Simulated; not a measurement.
# WC (Qusongite, P-6m2): mode 4 A2'' against volume, fitted and tested on a withheld row

System: WC (Qusongite, P-6m2), 1 C and 1 W in the cell. From the study “WC (Qusongite, P-6m2): zone-centre modes under pressure”.

Method: DFT PBEsol, scalar-relativistic, plane waves, PAW; PAW set soft_1. Settings shared by all rows: cutoff 420 eV. These are harmonic frequencies at zero temperature: anharmonic shifts, linewidths and thermal expansion are left out. Spin-orbit coupling is left out, which can matter for the heavy elements here. The PAW files were made for PBE; the program adapts parts of them to the functional of the run, but their partial waves stay those of PBE, an approximation that was not tested in this session. Only the zone centre was solved, so an instability at another wavevector cannot show here.

Each mode is tracked from rest by its pattern, and modes that stay within 0.3 cm⁻¹ of each other stand once; shape and atoms are relaxed in each cell where symmetry leaves them free; all runs use 18×18×16 k points and Methfessel-Paxton smearing of 0.2 eV.

The table, with one value held back:

```
volume (Å³/atom)  mode 4 A2'' (cm⁻¹)
            9.26               732.9
          9.4658               703.3
          9.6716               674.4
          9.8774                   ?
          10.083               619.0
          10.186               605.5
          10.289               592.2
          10.495               566.0
            10.7               540.4
          10.906               515.1
```

What mode 4 A2'' should the row at volume = 9.8774 Å³/atom hold? Fit a suitable law to the other rows.

**Law.** A mode obeys ln ω = const − γ ln V where its Grüneisen parameter γ is constant; over this range γ drifts, so a cubic in u = ln(V/10.186) is fitted. In symbols, ln ω = c0 + c1 u + c2 u² + c3 u³, with mode 4 A2'' in cm⁻¹.

**Fit.** Least squares on 9 rows gives c0 = 6.4061, c1 = -2.1886, c2 = -2.3339 and c3 = -4.0897.

```
volume (Å³/atom)    ln ω  computed     fit  computed − fit
            9.26  6.5970     732.9  732.92           -0.02
          9.4658  6.5558     703.3  703.21            0.09
          9.6716  6.5138     674.4  674.40            0.00
          10.083  6.4281     619.0  619.00            0.00
          10.186  6.4061     605.5  605.53           -0.03
          10.289  6.3838     592.2  592.20            0.00
          10.495  6.3386     566.0  565.95            0.05
            10.7  6.2923     540.4  540.35            0.05
          10.906  6.2444     515.1  515.14           -0.04
```

At u = 0 the slope gives γ = −c1 = 2.19, and γ changes by −2 c2 = 4.67 per unit of ln V.

**Prediction.** At volume = 9.8774 Å³/atom, the fit gives ln ω = 6.4713, so the law predicts 646.35 cm⁻¹. The computed value is 646.4 cm⁻¹, within one unit of its last digit of the prediction. The row lies between fitted rows, so this is an interpolation.

Wall times in the study that this comes from, which may hold more runs than are used here (PBEsol, WC, 2 atoms, cutoff 420 eV), all on 4 threads of Arm Neoverse V1, shared host:

| run | k-mesh | runs | wall time |
| --- | --- | --- | --- |
| cell relaxation | 18×18×14 | 1 | 16 s |
| cell relaxation | 18×18×16 | 10 | 9.8 to 17 s each |
| DFPT phonons | 18×18×16 | 10 | 23 to 27 s each |

[Logs are printed without paths, hosts, clocks, repeated set-up lines and the standing remarks that a program may print on its own settings, such as how far it seeks lower states.]

[Hosts, paths, dates, database ids (printed as entryN), source tags and the programs' standing remarks are cut or masked in the printed files.]
